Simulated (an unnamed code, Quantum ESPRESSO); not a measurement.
# TiPt (Pm-3m): zone-centre phonons

Which modes does TiPt (Pm-3m) have at the zone centre?

Program: Quantum ESPRESSO 7.5. Level of theory: DFT PBEsol, scalar-relativistic, plane waves, PseudoDojo norm-conserving pseudopotentials. Results are calculated unless marked as measured.

### 1. Set-up

Symmetry: Pm-3m, No. 221, cubic system. Conventional cell: a = 3.192 Å, b = 3.192 Å, c = 3.192 Å, α = 90.00°, β = 90.00°, γ = 90.00°. Ti has 8 Pt at 2.76 Å nearest. Pt has 8 Ti at 2.76 Å nearest. Farther neighbours are not listed.

As a file:

```cif
data_structure
_symmetry_space_group_name_H-M 'P 1'
_symmetry_Int_Tables_number 1
_cell_length_a 3.1920
_cell_length_b 3.1920
_cell_length_c 3.1920
_cell_angle_alpha 90.000
_cell_angle_beta 90.000
_cell_angle_gamma 90.000
_cell_volume 32.52
loop_
_atom_site_label
_atom_site_type_symbol
_atom_site_fract_x
_atom_site_fract_y
_atom_site_fract_z
_atom_site_occupancy
Ti1 Ti 0.50000 0.50000 0.50000 1
Pt2 Pt 0.00000 0.00000 0.00000 1
```

### 2. A probe with smearing

Before anything dear is run, a loose run with smearing shows whether this is a metal and how far the cell is from rest.

Input file probe.in:

```
 &control
    calculation='scf',
    prefix='x',
    outdir='./tmp',
    pseudo_dir='./pseudo',
    tprnfor=.true.,
    tstress=.true.,
    verbosity='high',
 /
 &system
    ibrav=1,
    celldm(1)=6.03200579,
    nat=2,
    ntyp=2,
    ecutwfc=84.0,
    occupations='smearing',
    smearing='gaussian',
    degauss=0.01,
 /
 &electrons
    conv_thr=1.0d-07,
    mixing_beta=0.7,
    electron_maxstep=100,
 /
ATOMIC_SPECIES
 Ti     47.8670  Ti.upf
 Pt    195.0840  Pt.upf
ATOMIC_POSITIONS crystal
 Ti     0.500000000   0.500000000   0.500000000
 Pt     0.000000000   0.000000000   0.000000000
K_POINTS automatic
 6 6 6 0 0 0
```

Started as:

```sh
$ OMP_NUM_THREADS=1 mpirun -n 4 pw.x -nk 4 -in probe.in > probe.out
```

Log:

```text
[banners, grids, parts of the stress and lines that vanish by symmetry left out]
Program PWSCF v.7.5
     bravais-lattice index     =            1
     lattice parameter (alat)  =       6.0320  a.u.
[...]
kinetic-energy cutoff     =      84.0000  Ry
     charge density cutoff     =     336.0000  Ry
     scf convergence threshold =      1.0E-07
[...]
Exchange-correlation= PBESOL
                           (   1   4  10   8   0   0   0)
[...]
48 Sym. Ops., with inversion, found
[...]
(     0          1          0      )
                  (     0          0          1      )
[...]
(  0.0000000  1.0000000  0.0000000 )
                  (  0.0000000  0.0000000  1.0000000 )
[...]
(     0         -1          0      )
                  (     0          0          1      )
[...]
(  0.0000000 -1.0000000  0.0000000 )
[...]
(     0          0          1      )
                  (     1          0          0      )
[...]
( -1.0000000  0.0000000  0.0000000 )
                  (  0.0000000  1.0000000  0.0000000 )
[...]
number of k points=    20  Gaussian smearing, width (Ry)=  0.0100
[...]
End of self-consistent calculation
[...]
the Fermi energy is    18.3505 ev
!    total energy              =    -379.82836283 Ry
[...]
convergence has been achieved in  10 iterations
[...]
atom    1 type  1   force =     0.00000000    0.00000000    0.00000000
     atom    2 type  2   force =     0.00000000    0.00000000    0.00000000
[...]
Total force =     0.000000     Total SCF correction =     0.000000
[...]
total   stress  (Ry/bohr**3)                   (kbar)     P=      -94.91
[...]
XML data file, charge density, pseudopotentials, collected wavefunctions

   JOB DONE.
```

The job ended after 5.4 s (4 MPI ranks of Arm Neoverse V1, shared host).

This step gave:

- volume per atom: 16.26 Å³
- pressure: -9.491 GPa
- gap on the k-mesh: 0 eV

No gap opens on this mesh, so smearing is kept; the start stands at -9.5 GPa.

### 3. Relaxation

The harmonic expansion starts where the forces on the atoms vanish, and stress shifts the frequencies, so cell and atoms are relaxed with tight thresholds.

Input file relax.in:

```
 &control
    calculation='vc-relax',
    prefix='x',
    outdir='./tmp',
    pseudo_dir='./pseudo',
    tprnfor=.true.,
    tstress=.true.,
    forc_conv_thr=2.0d-05,
    etot_conv_thr=1.0d-07,
    nstep=40,
 /
 &system
    ibrav=1,
    celldm(1)=6.03200579,
    nat=2,
    ntyp=2,
    ecutwfc=84.0,
    occupations='smearing',
    smearing='mv',
    degauss=0.02,
 /
 &electrons
    conv_thr=1.0d-11,
    mixing_beta=0.7,
    electron_maxstep=100,
 /
 &ions
 /
 &cell
    press_conv_thr=0.1,
 /
ATOMIC_SPECIES
 Ti     47.8670  Ti.upf
 Pt    195.0840  Pt.upf
ATOMIC_POSITIONS crystal
 Ti     0.500000000   0.500000000   0.500000000
 Pt     0.000000000   0.000000000   0.000000000
K_POINTS automatic
 10 10 10 0 0 0
```

Started as:

```sh
$ OMP_NUM_THREADS=1 mpirun -n 4 pw.x -nk 4 -in relax.in > relax.out
```

Log:

```text
[banners, grids, parts of the stress and lines that vanish by symmetry left out]
[banner, memory and clock lines left out]
Program PWSCF v.7.5

[...]
kinetic-energy cutoff     =      84.0000  Ry
     charge density cutoff     =     336.0000  Ry
     scf convergence threshold =      1.0E-11
[...]
energy convergence thresh.=      1.0E-07
     force convergence thresh. =      2.0E-05
     press convergence thresh. =      1.0E-01
     Exchange-correlation= PBESOL
                           (   1   4  10   8   0   0   0)
[...]
48 Sym. Ops., with inversion, found
[...]
number of k points=    56  Marzari-Vanderbilt smearing, width (Ry)=  0.0200
[...]
End of self-consistent calculation
[...]
the Fermi energy is    18.2890 ev
!    total energy              =    -379.82659609 Ry
[...]
convergence has been achieved in  15 iterations
[...]
atom    1 type  1   force =     0.00000000    0.00000000    0.00000000
     atom    2 type  2   force =     0.00000000    0.00000000    0.00000000
     Total force =     0.000000     Total SCF correction =     0.000000
[...]
total   stress  (Ry/bohr**3)                   (kbar)     P=      -88.37
[...]
number of bfgs steps    =   0
[...]
CELL_PARAMETERS (alat=  6.03200579)
[...]
ATOMIC_POSITIONS (crystal)
Ti               0.5000000000        0.5000000000        0.5000000000
Pt               0.0000000000        0.0000000000        0.0000000000
[...]
New effective cutoffs (rho, wfc):  345.57   86.57
[...]
End of self-consistent calculation
[...]
the Fermi energy is    19.3516 ev
!    total energy              =    -379.82984741 Ry
[...]
convergence has been achieved in   9 iterations
[...]
atom    1 type  1   force =     0.00000000    0.00000000    0.00000000
     atom    2 type  2   force =     0.00000000    0.00000000    0.00000000
     Total force =     0.000000     Total SCF correction =     0.000000
[...]
total   stress  (Ry/bohr**3)                   (kbar)     P=       -6.39
[...]
number of bfgs steps    =   1
[...]
CELL_PARAMETERS (alat=  6.03200579)
[...]
ATOMIC_POSITIONS (crystal)
Ti               0.5000000000        0.5000000000        0.5000000000
Pt               0.0000000000        0.0000000000        0.0000000000
[...]
New effective cutoffs (rho, wfc):  346.37   86.77
[...]
End of self-consistent calculation
[...]
the Fermi energy is    19.4344 ev
!    total energy              =    -379.82986178 Ry
[...]
convergence has been achieved in   9 iterations
[...]
atom    1 type  1   force =     0.00000000    0.00000000    0.00000000
     atom    2 type  2   force =     0.00000000    0.00000000    0.00000000
     Total force =     0.000000     Total SCF correction =     0.000000
[...]
total   stress  (Ry/bohr**3)                   (kbar)     P=        0.56
[...]
number of bfgs steps    =   2
[...]
CELL_PARAMETERS (alat=  6.03200579)
[...]
ATOMIC_POSITIONS (crystal)
[...]
New effective cutoffs (rho, wfc):  346.30   86.76
[...]
End of self-consistent calculation
[...]
the Fermi energy is    19.4277 ev
!    total energy              =    -379.82986189 Ry
[...]
convergence has been achieved in   6 iterations
[...]
atom    1 type  1   force =     0.00000000    0.00000000    0.00000000
     atom    2 type  2   force =     0.00000000    0.00000000    0.00000000
     Total force =     0.000000     Total SCF correction =     0.000000
[...]
total   stress  (Ry/bohr**3)                   (kbar)     P=       -0.00
[...]
number of bfgs steps    =   3
[...]
small trust_radius: resetting bfgs history
[...]
CELL_PARAMETERS (alat=  6.03200579)
[...]
ATOMIC_POSITIONS (crystal)
[...]
New effective cutoffs (rho, wfc):  346.30   86.76
[...]
End of self-consistent calculation
[...]
the Fermi energy is    19.4277 ev
!    total energy              =    -379.82986189 Ry
[...]
convergence has been achieved in   1 iterations
[...]
atom    1 type  1   force =     0.00000000    0.00000000    0.00000000
     atom    2 type  2   force =     0.00000000    0.00000000    0.00000000
     Total force =     0.000000     Total SCF correction =     0.000000
[...]
total   stress  (Ry/bohr**3)                   (kbar)     P=       -0.00
[...]
bfgs converged in   5 scf cycles and   4 bfgs steps
[...]
End of BFGS Geometry Optimization
     Final enthalpy           =    -379.8298618913 Ry
     File ./tmp/x.bfgs deleted, as requested
[...]
CELL_PARAMETERS (alat=  6.03200579)
[...]
ATOMIC_POSITIONS (crystal)
Ti               0.5000000000        0.5000000000        0.5000000000
Pt               0.0000000000        0.0000000000        0.0000000000
[...]
Final scf calculation at the relaxed structure.
[...]
kinetic-energy cutoff     =      84.0000  Ry
     charge density cutoff     =     336.0000  Ry
     scf convergence threshold =      1.0E-13
[...]
press convergence thresh. =      1.0E-01
     Exchange-correlation= PBESOL
                           (   1   4  10   8   0   0   0)
[...]
48 Sym. Ops., with inversion, found
[...]
number of k points=    56  Marzari-Vanderbilt smearing, width (Ry)=  0.0200
[...]
End of self-consistent calculation
[...]
the Fermi energy is    19.4277 ev
!    total energy              =    -379.82985108 Ry
[...]
convergence has been achieved in  21 iterations
[...]
atom    1 type  1   force =     0.00000000    0.00000000    0.00000000
     atom    2 type  2   force =     0.00000000    0.00000000    0.00000000
     Total force =     0.000000     Total SCF correction =     0.000000
[...]
total   stress  (Ry/bohr**3)                   (kbar)     P=       -0.19
[...]
XML data file, charge density, pseudopotentials, collected wavefunctions
```

It took 75 s on 4 MPI ranks.

Step by step:

| step | energy less that of the first step (eV) | largest force (eV/Å) | pressure (GPa) | volume (Å³) |
| --- | --- | --- | --- | --- |
| 1 | 0.0000 | 0.0000 | -8.84 | 32.52 |
| 2 | -0.0442 | 0.0000 | -0.64 | 31.08 |
| 3 | -0.0444 | 0.0000 | 0.06 | 30.97 |
| 4 | -0.0444 | 0.0000 | 0.00 | 30.98 |
| 5 | -0.0444 | 0.0000 | 0.00 | 30.98 |
| 6 | -0.0443 | 0.0000 | -0.02 | 30.98 |

| conventional cell, symmetrised | before | after | change |
| --- | --- | --- | --- |
| a (Å) | 3.192 | 3.141 | -1.6 % |
| b (Å) | 3.192 | 3.141 | -1.6 % |
| c (Å) | 3.192 | 3.141 | -1.6 % |
| volume (Å³/atom) | 16.26 | 15.49 | -4.7 % |

Final coordinates:

```xyz
2
Lattice="3.1407 0.0000 0.0000 0.0000 3.1407 0.0000 0.0000 0.0000 3.1407" Properties=species:S:1:pos:R:3 pbc="T T T"
Ti    1.5704    1.5704    1.5704
Pt    0.0000    0.0000    0.0000
```

The last row of the table of steps is pw.x's closing run on a basis chosen anew for the final cell, so its energy can jump.

Numbers from this step:

| Quantity | Value |
| --- | --- |
| volume per atom | 15.49 Å³ |
| pressure | -0.019 GPa |

The volume changes by -4.7 % from the cell with which this run began.

### 4. Ground state

The response is built on this ground state, so it is converged far tighter than an energy would need. Smearing stays on, as the first look found no gap above 0.3 eV.

Input file scf.in:

```
 &control
    calculation='scf',
    prefix='x',
    outdir='./tmp',
    pseudo_dir='./pseudo',
    tprnfor=.true.,
    tstress=.true.,
 /
 &system
    ibrav=1,
    celldm(1)=5.93513241,
    nat=2,
    ntyp=2,
    ecutwfc=84.0,
    occupations='smearing',
    smearing='mv',
    degauss=0.02,
 /
 &electrons
    conv_thr=1.0d-12,
    mixing_beta=0.7,
    electron_maxstep=100,
 /
ATOMIC_SPECIES
 Ti     47.8670  Ti.upf
 Pt    195.0840  Pt.upf
ATOMIC_POSITIONS crystal
 Ti     0.500000000   0.500000000   0.500000000
 Pt     0.000000000   0.000000000   0.000000000
K_POINTS automatic
 12 12 12 0 0 0
```

Started as:

```sh
$ OMP_NUM_THREADS=1 mpirun -n 4 pw.x -nk 4 -in scf.in > scf.out
```

Log:

```text
[banners, grids, parts of the stress and lines that vanish by symmetry left out]
[banner, memory and clock lines left out]
Program PWSCF v.7.5

[...]
kinetic-energy cutoff     =      84.0000  Ry
     charge density cutoff     =     336.0000  Ry
     scf convergence threshold =      1.0E-12
[...]
Exchange-correlation= PBESOL
                           (   1   4  10   8   0   0   0)
[...]
48 Sym. Ops., with inversion, found
[...]
number of k points=    84  Marzari-Vanderbilt smearing, width (Ry)=  0.0200
[...]
End of self-consistent calculation
[...]
the Fermi energy is    19.4351 ev
!    total energy              =    -379.83045393 Ry
[...]
convergence has been achieved in  15 iterations
[...]
atom    1 type  1   force =     0.00000000    0.00000000    0.00000000
     atom    2 type  2   force =     0.00000000    0.00000000    0.00000000
     Total force =     0.000000     Total SCF correction =     0.000000
[...]
total   stress  (Ry/bohr**3)                   (kbar)     P=       -1.49
[...]
XML data file, charge density, pseudopotentials, collected wavefunctions
```

Run time: 25 s. Hardware: 4 MPI ranks.

Read from the output:

* pressure: -0.149 GPa

The cell stands at -0.15 GPa, close enough for phonons.

### 5. Linear response at Γ

At q = 0 one unit cell holds all displacements; symmetry groups them into irreducible representations that are solved one by one. With smeared occupations no response to a homogeneous field can be asked.

Input file ph.in:

```
phonons
 &inputph
    prefix='x',
    outdir='./tmp',
    fildyn='g.dyn',
    tr2_ph=1.0d-18,
    alpha_mix(1)=0.4,
    nmix_ph=8,
 /
0.000000000 0.000000000 0.000000000
```

Started as:

```sh
$ OMP_NUM_THREADS=1 mpirun -n 4 ph.x -nk 4 -in ph.in > ph.out
```

Log:

```text
[banners, grids, parts of the stress and lines that vanish by symmetry left out]
[banner, memory and clock lines left out]
Program PHONON v.7.5

     ./tmp/x.save/

     IMPORTANT: XC functional enforced from input :
     Exchange-correlation= PBESOL
                           (   1   4  10   8   0   0   0)
     Any further DFT definition will be discarded
     Please, verify this is what you really want

     G-vector sticks info

     Reading collected, re-writing distributed wavefunctions in ./tmp/

     Number and degeneracy of irreps per q-point
       N         xq(1)         xq(2)         xq(3)   N irreps
       1   0.000000000   0.000000000   0.000000000       2
        3   3

     Calculation of q =    0.0000000   0.0000000   0.0000000

     phonons

     bravais-lattice index     =            1
     lattice parameter (alat)  =       5.9351  a.u.
     unit-cell volume          =     209.0698 (a.u.)^3
     number of atoms/cell      =            2
     number of atomic types    =            2
     kinetic-energy cut-off    =      84.0000  Ry
     charge density cut-off    =     336.0000  Ry
     convergence threshold     =      1.0E-18
     beta                      =       0.4000
     number of iterations used =            8
     Exchange-correlation= PBESOL
                           (   1   4  10   8   0   0   0)

     celldm(1)=    5.93513  celldm(2)=    0.00000  celldm(3)=    0.00000
     celldm(4)=    0.00000  celldm(5)=    0.00000  celldm(6)=    0.00000

     crystal axes: (cart. coord. in units of alat)
               a(1) = (  1.0000  0.0000  0.0000 )
               a(2) = (  0.0000  1.0000  0.0000 )
               a(3) = (  0.0000  0.0000  1.0000 )

     reciprocal axes: (cart. coord. in units 2 pi/alat)
               b(1) = (  1.0000  0.0000  0.0000 )
               b(2) = (  0.0000  1.0000  0.0000 )
               b(3) = (  0.0000  0.0000  1.0000 )

     Atoms inside the unit cell:

     Cartesian axes

     site n.  atom      mass           positions (alat units)
        1  Ti     47.8670   tau(    1) = (    0.50000    0.50000    0.50000  )
        2  Pt    195.0840   tau(    2) = (    0.00000    0.00000    0.00000  )

     Computing dynamical matrix for
                    q = (   0.0000000   0.0000000   0.0000000 )

     49 Sym.Ops. (with q -> -q+G )

     G cutoff =  299.8060  (  21823 G-vectors)     FFT grid: ( 36, 36, 36)

     number of k points=    84  Marzari-Vanderbilt smearing, width (Ry)=  0.0200
                       cart. coord. in units 2pi/alat
        k(    1) = (   0.0000000   0.0000000   0.0000000), wk =   0.0011574
        k(    2) = (   0.0000000   0.0000000   0.0833333), wk =   0.0069444
        k(    3) = (   0.0000000   0.0000000   0.1666667), wk =   0.0069444
        [... further k-points left out ...]

     PseudoPot. # 1 for Ti read from file:
     ./pseudo/Ti.upf
     Pseudo is Norm-conserving + core correction, Zval = 12.0
     Using radial grid of 1586 points,  6 beta functions with:
                l(1) =   0
                l(2) =   0
                l(3) =   1
                l(4) =   1
                l(5) =   2
                l(6) =   2

     PseudoPot. # 2 for Pt read from file:
     ./pseudo/Pt.upf
     Pseudo is Norm-conserving + core correction, Zval = 18.0
     Using radial grid of 1358 points,  8 beta functions with:
                l(1) =   0
                l(2) =   0
                l(3) =   1
                l(4) =   1
                l(5) =   2
                l(6) =   2
                l(7) =   3
                l(8) =   3

     Mode symmetry, O_h (m-3m)  point group:

     Atomic displacements:
     There are    2 irreducible representations

     Representation     1      3 modes -  To be done

     Representation     2      3 modes -  To be done

     Alpha used in Ewald sum =   2.8000

     Representation #   1 modes #   1   2   3

     Self-consistent Calculation
      thresh= 1.000E-02 alpha_mix =  0.400 |ddv_scf|^2 =  1.198E-05
      thresh= 3.461E-04 alpha_mix =  0.400 |ddv_scf|^2 =  1.567E-07
      thresh= 3.959E-05 alpha_mix =  0.400 |ddv_scf|^2 =  1.195E-08
      thresh= 1.093E-05 alpha_mix =  0.400 |ddv_scf|^2 =  5.391E-10
      thresh= 2.322E-06 alpha_mix =  0.400 |ddv_scf|^2 =  6.726E-12
      thresh= 2.593E-07 alpha_mix =  0.400 |ddv_scf|^2 =  4.043E-13
      thresh= 6.359E-08 alpha_mix =  0.400 |ddv_scf|^2 =  1.499E-14
      thresh= 1.224E-08 alpha_mix =  0.400 |ddv_scf|^2 =  3.494E-16
      thresh= 1.869E-09 alpha_mix =  0.400 |ddv_scf|^2 =  6.808E-18
      thresh= 2.609E-10 alpha_mix =  0.400 |ddv_scf|^2 =  2.302E-19

     End of self-consistent calculation

     Convergence has been achieved

     Representation #   2 modes #   4   5   6

     Self-consistent Calculation
      thresh= 1.000E-02 alpha_mix =  0.400 |ddv_scf|^2 =  5.050E-06
      thresh= 2.247E-04 alpha_mix =  0.400 |ddv_scf|^2 =  1.453E-07
      thresh= 3.812E-05 alpha_mix =  0.400 |ddv_scf|^2 =  7.486E-09
      thresh= 8.652E-06 alpha_mix =  0.400 |ddv_scf|^2 =  4.042E-10
      thresh= 2.010E-06 alpha_mix =  0.400 |ddv_scf|^2 =  5.284E-12
      thresh= 2.299E-07 alpha_mix =  0.400 |ddv_scf|^2 =  2.149E-13
      thresh= 4.636E-08 alpha_mix =  0.400 |ddv_scf|^2 =  1.507E-14
      thresh= 1.227E-08 alpha_mix =  0.400 |ddv_scf|^2 =  1.978E-16
      thresh= 1.406E-09 alpha_mix =  0.400 |ddv_scf|^2 =  3.243E-18
      thresh= 1.801E-10 alpha_mix =  0.400 |ddv_scf|^2 =  2.909E-19

     End of self-consistent calculation

     Convergence has been achieved

     Number of q in the star =    1
     List of q in the star:
          1   0.000000000   0.000000000   0.000000000

     Diagonalizing the dynamical matrix

     q = (    0.000000000   0.000000000   0.000000000 )

 **************************************************************************
     freq (    1) =      -0.278789 [THz] =      -9.299411 [cm-1]
     freq (    2) =      -0.278789 [THz] =      -9.299411 [cm-1]
     freq (    3) =      -0.278789 [THz] =      -9.299411 [cm-1]
     freq (    4) =       4.474796 [THz] =     149.263141 [cm-1]
     freq (    5) =       4.474796 [THz] =     149.263141 [cm-1]
     freq (    6) =       4.474796 [THz] =     149.263141 [cm-1]
 **************************************************************************

     Mode symmetry, O_h (m-3m)  point group:

     freq (   1-   3) =         -9.3  [cm-1]   --> T_1u G_15  G_4- I
     freq (   4-   6) =        149.3  [cm-1]   --> T_1u G_15  G_4- I
```

Wall time 6.1 min (4 MPI ranks); 24 min of CPU time.

This step gave:

- largest acoustic frequency at the zone centre before the sum rule: -9.3 cm⁻¹
- highest optical zone-centre mode (no LO-TO term): 149.3 cm⁻¹
- lowest optical zone-centre mode: 149.3 cm⁻¹

The acoustic modes at Γ come out as far as 9.3 cm⁻¹ from zero, where they should vanish, a small numerical error.

(Continued in part 2 of 2.)

[Host names and launcher messages were left out of these logs when they were recorded.]

[Logs are printed without paths, hosts, clocks, repeated set-up lines and the standing remarks that a program may print on its own settings, such as how far it seeks lower states.]

[Hosts, paths, dates, database ids (printed as entryN), source tags and the programs' standing remarks are cut or masked in the printed files.]
